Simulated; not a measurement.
# Li2HfF6: convergence and level of theory in optics

Settings are changed, step by step, from a base run on Li2HfF6.

Program: an electronic-structure code. Level of theory: DFT, PBE, plane-wave PAW, default files, scalar-relativistic, independent-particle optical response without local fields. Results are calculated unless marked as measured.

Report form: the programs' logs are mostly left out.

### Step 1. Set-up

The structure is trigonal, space group P-31m (No. 162). The conventional cell has a = 4.975 Å, b = 4.975 Å, c = 4.645 Å, α = 90.00°, β = 90.00°, γ = 120.00°. Nearest to Hf lie 6 F at 2.02 Å. Nearest to F lie 1 Hf at 2.02 Å and 2 Li at 2.02 Å. Nearest to Li lie 6 F at 2.02 Å. Farther neighbours and most contacts between anions are not listed.

### Step 2. Spectrum

With the density converged, the vertical transitions are summed over the zone.

File input.yaml:

```yaml
crystal:
  lattice:
    - [4.9748, 0.0, 0.0]
    - [-2.4874, 4.3083031787, 0.0]
    - [0.0, 0.0, 4.6449]
  atoms:
    - { symbol: Hf, position: [0.0, 0.0, 0.0] }
    - { symbol: F, position: [0.0, 0.6722, 0.7446] }
    - { symbol: F, position: [0.3278, 0.3278, 0.7446] }
    - { symbol: F, position: [0.6722, 0.0, 0.7446] }
    - { symbol: F, position: [0.3278, 0.0, 0.2554] }
    - { symbol: F, position: [0.6722, 0.6722, 0.2554] }
    - { symbol: F, position: [0.0, 0.3278, 0.2554] }
    - { symbol: Li, position: [0.6666666667, 0.3333333333, 0.5] }
    - { symbol: Li, position: [0.3333333333, 0.6666666667, 0.5] }
kpoints:
  mp_grid: { grid: [5, 5, 5] }
scf:
  occupations: { method: fixed }
hamiltonian:
  xc: pbe
  pseudopotentials: { kind: paw }
output:
  optics:
    e_range: [0, 14]
    de: 0.05
    sigma: 0.1
    nscf_kmesh: { grid: [6, 6, 5] }
    bands: { spectra_wanted_up_to: 14 }
```

On the command line:

```sh
> dft run input.yaml --threads 4 --pin off --max-ram 8192MiB --backend cpu --events-out ev --progress --plain --runs-dir out
```

Run time: 36 s. Hardware: 4 threads of AMD EPYC 7R13 (Zen 3), shared host; peak memory 1.5 GiB; 2.3 min of CPU time.

Read-outs, printed or worked out from the files:

```
electronic dielectric constant ε∞, mean over x, y and z (by symmetry where fewer were run) : 2.482
absorption onset, first axis (α over 10⁴ cm⁻¹, or the direct gap if that lies higher)      : 7.723 eV
main peak of Im epsilon, first axis                                                        : 8.393 eV
least direct gap on the mesh                                                               : 7.722 eV
bands summed                                                                               : 65
spectra valid up to                                                                        : 24.56 eV
program's estimate of the k-sum error in Im epsilon                                        : 0.12 %
electrons in the f-sum                                                                     : 26.51
```

The Im ε has structure finer than the step of the table below, so its rows give means over 0.5 eV, whole bins alone (the curve runs from 0 to 14 eV). Peaks (eV: height): E ∥ x or y 8.40: 5.01, 12.45: 3.31; E ∥ z 7.95: 4.28, 11.90: 3.44.

Table of Im ε by photon energy; means over each step:

```
photon energy (eV)  E ∥ x or y  E ∥ z
               7.0           0      0
               7.5     0.00814  0.120
               8.0        2.41   3.35
               8.5        4.01   3.19
               9.0        1.94   1.95
               9.5        1.33   1.52
              10.0        1.09   1.18
              10.5        1.13   1.07
              11.0        1.15   1.08
              11.5        1.92   1.76
              12.0        2.81   3.30
              12.5        3.19   3.32
              13.0        2.63   2.35
              13.5        1.71   1.94
```

### Step 3. Functional LDA

The cell stays as it is, so only the potential changes with the functional.

This step: DFT, LDA, plane-wave PAW, default files, scalar-relativistic, independent-particle optical response without local fields.

Edit input.yaml of step 2 so:

```diff
@@ -20,3 +20,3 @@
 hamiltonian:
-  xc: pbe
+  xc: lda
   pseudopotentials: { kind: paw }
```

The job ended after 36 s (4 threads; peak memory 1.4 GiB; 2.3 min of CPU time).

This step gave:

```
electronic dielectric constant ε∞, mean over x, y and z (by symmetry where fewer were run) : 2.555
absorption onset, first axis (α over 10⁴ cm⁻¹, or the direct gap if that lies higher)      : 7.553 eV
main peak of Im epsilon, first axis                                                        : 8.240 eV
least direct gap on the mesh                                                               : 7.539 eV
bands summed                                                                               : 66
spectra valid up to                                                                        : 24.78 eV
program's estimate of the k-sum error in Im epsilon                                        : 0.13 %
electrons in the f-sum                                                                     : 27.13
```

The Im ε, E ∥ x or y has structure finer than the step of the table below, so its rows give means over 0.5 eV, whole bins alone (the curve runs from 0 to 14 eV). Peaks (eV: height): base run 8.40: 5.01, 12.45: 3.31; functional LDA 8.25: 5.36, 12.40: 3.59.

The runs together, line E ∥ x or y. Im ε, E ∥ x or y against photon energy; means over each step:

```
photon energy (eV)  base run  functional LDA
               7.0         0               0
               7.5   0.00814           0.237
               8.0      2.41            3.99
               8.5      4.01            3.40
               9.0      1.94            1.85
               9.5      1.33            1.40
              10.0      1.09            1.21
              10.5      1.13            1.18
              11.0      1.15            1.26
              11.5      1.92            2.25
              12.0      2.81            2.98
              12.5      3.19            3.26
              13.0      2.63            2.39
              13.5      1.71            1.50
```

ε∞ goes from 2.48 to 2.55, the least direct gap goes from 7.72 to 7.54 eV, the onset goes from 7.72 to 7.55 eV and the main peak goes from 8.39 to 8.24 eV, at about the same cost.

### Step 4. Functional r2SCAN

r2SCAN is a meta-GGA; through the kinetic-energy density it tends to open gaps somewhat over a GGA.

This step: DFT, r2SCAN, plane-wave PAW, default files, scalar-relativistic, independent-particle optical response without local fields.

Edit input.yaml of step 3 so:

```diff
@@ -20,3 +20,3 @@
 hamiltonian:
-  xc: lda
+  xc: r2scan
   pseudopotentials: { kind: paw }
```

It took 50 s on 4 threads; peak memory 1.7 GiB.

This step gave:

* electronic dielectric constant ε∞, mean over x, y and z (by symmetry where fewer were run): 2.335
* absorption onset, first axis (α over 10⁴ cm⁻¹, or the direct gap if that lies higher): 8.378 eV
* main peak of Im epsilon, first axis: 9.045 eV
* least direct gap on the mesh: 8.378 eV
* bands summed: 64
* spectra valid up to: 24.97 eV
* program's estimate of the k-sum error in Im epsilon: 0.17 %
* electrons in the f-sum: 26.60

The Im ε, E ∥ x or y has structure finer than the step of the table below, so its rows give means over 0.5 eV, whole bins alone (the curve runs from 0 to 14 eV). Peaks (eV: height): base run 8.40: 5.01, 12.45: 3.31; functional r2SCAN 9.05: 4.61, 13.25: 3.18.

The runs together, line E ∥ x or y. Table of Im ε, E ∥ x or y by photon energy; means over each step:

```
photon energy (eV)  base run  functional r2SCAN
               7.0         0                  0
               7.5   0.00814                  0
               8.0      2.41             4.1e-5
               8.5      4.01               1.02
               9.0      1.94               4.06
               9.5      1.33               1.98
              10.0      1.09               1.25
              10.5      1.13              0.996
              11.0      1.15              0.902
              11.5      1.92               1.04
              12.0      2.81               1.21
              12.5      3.19               2.26
              13.0      2.63               2.92
              13.5      1.71               2.89
```

ε∞ goes from 2.48 to 2.34, the least direct gap goes from 7.72 to 8.38 eV, the onset goes from 7.72 to 8.38 eV and the main peak goes from 8.39 to 9.04 eV, at 1.4 times the base run's time.

### Step 5. Static response with local fields, r2SCAN

A static field by perturbation theory: the induced potential is included, and the Born charges come with it.

This step: DFT, r2SCAN, plane-wave PAW, default files, scalar-relativistic, static field response by perturbation theory with local fields.

Edit input.yaml of step 4 so:

```diff
@@ -22,8 +22,2 @@
   pseudopotentials: { kind: paw }
-output:
-  optics:
-    e_range: [0, 14]
-    de: 0.05
-    sigma: 0.1
-    nscf_kmesh: { grid: [6, 6, 5] }
-    bands: { spectra_wanted_up_to: 14 }
+dielectric: {}
```

The job ended after 43 s (4 threads; peak memory 1.9 GiB; 2.8 min of CPU time).

Read-outs, printed or worked out from the files:

* electronic dielectric constant ε∞, mean over x, y and z (by symmetry where fewer were run): 2.215

ε∞ with local fields:

```
2.21 0.00 0.00
0.00 2.21 0.00
0.00 0.00 2.23
```

Diagonal elements. Born, by row:

```
atom  Z*xx (e)  Z*yy (e)  Z*zz (e)
 Hf1     4.468     4.468     4.526
  F2    -0.959      -1.3    -1.165
  F3    -0.959      -1.3    -1.165
  F4     -1.47    -0.788    -1.165
  F5     -1.47    -0.788    -1.165
  F6    -0.959      -1.3    -1.165
  F7    -0.959      -1.3    -1.165
 Li8     1.154     1.154     1.232
 Li9     1.154     1.154     1.232
```

The principal values of the ε∞ with local fields are 2.21, 2.21 and 2.23.

### Step 6. Cost and result

Missteps, static runs and runs along another axis are left out of this table.

Times are for 4 threads of AMD EPYC 7R13 (Zen 3), shared host. Results by setting:

```
no.                run  electronic dielectric constant ε∞, mean over x, y and z (by symmetry where fewer were run)  least direct gap on the mesh (eV)  absorption onset, first axis (α over 10⁴ cm⁻¹, or the direct gap if that lies higher) (eV)  main peak of Im epsilon, first axis (eV)  time  memory (GiB)
  1           spectrum                                                                                       2.482                              7.722                                                                                       7.723                                     8.393  36 s           1.5
  2     functional LDA                                                                                       2.555                              7.539                                                                                       7.553                                     8.240  36 s           1.4
  3  functional r2SCAN                                                                                       2.335                              8.378                                                                                       8.378                                     9.045  50 s           1.7
```

### Step 7. Outcome

```json
{"electronic dielectric constant ε∞, mean over x, y and z (by symmetry where fewer were run) (independent particles)": "2.48", "absorption onset, first axis (α over 10⁴ cm⁻¹, or the direct gap if that lies higher)": "7.72 eV", "main peak of Im epsilon, first axis": "8.39 eV", "electronic dielectric constant ε∞, mean over x, y and z (by symmetry where fewer were run) (static response with local fields, r2SCAN)": "2.22"}
```

In words: ε∞ moves most in “functional r2SCAN” (-6 %) and “functional LDA” (+3 %). Absorption passes 10⁴ cm⁻¹ from the direct gap on, 7.72 eV, in the ultraviolet, so the visible is passed. Across the runs of step 6 the electronic dielectric constant ε∞, mean over x, y and z (by symmetry where fewer were run) runs from 2.34 (functional r2SCAN) to 2.55 (functional LDA). In the base spectrum excitons and phonon-assisted transitions are missing, and so are local fields; PBE gaps are as a rule too small, which pulls the onset down and ε∞ up. In the base run ε includes the program's bounded estimate of what the bands above those summed add. Spin-orbit coupling is left out although heavy atoms are present.

[Logs are printed without paths, hosts, clocks, repeated set-up lines and the standing remarks that a program may print on its own settings, such as how far it seeks lower states.]

[Hosts, paths, dates, database ids (printed as entryN), source tags and the programs' standing remarks are cut or masked in the printed files.]
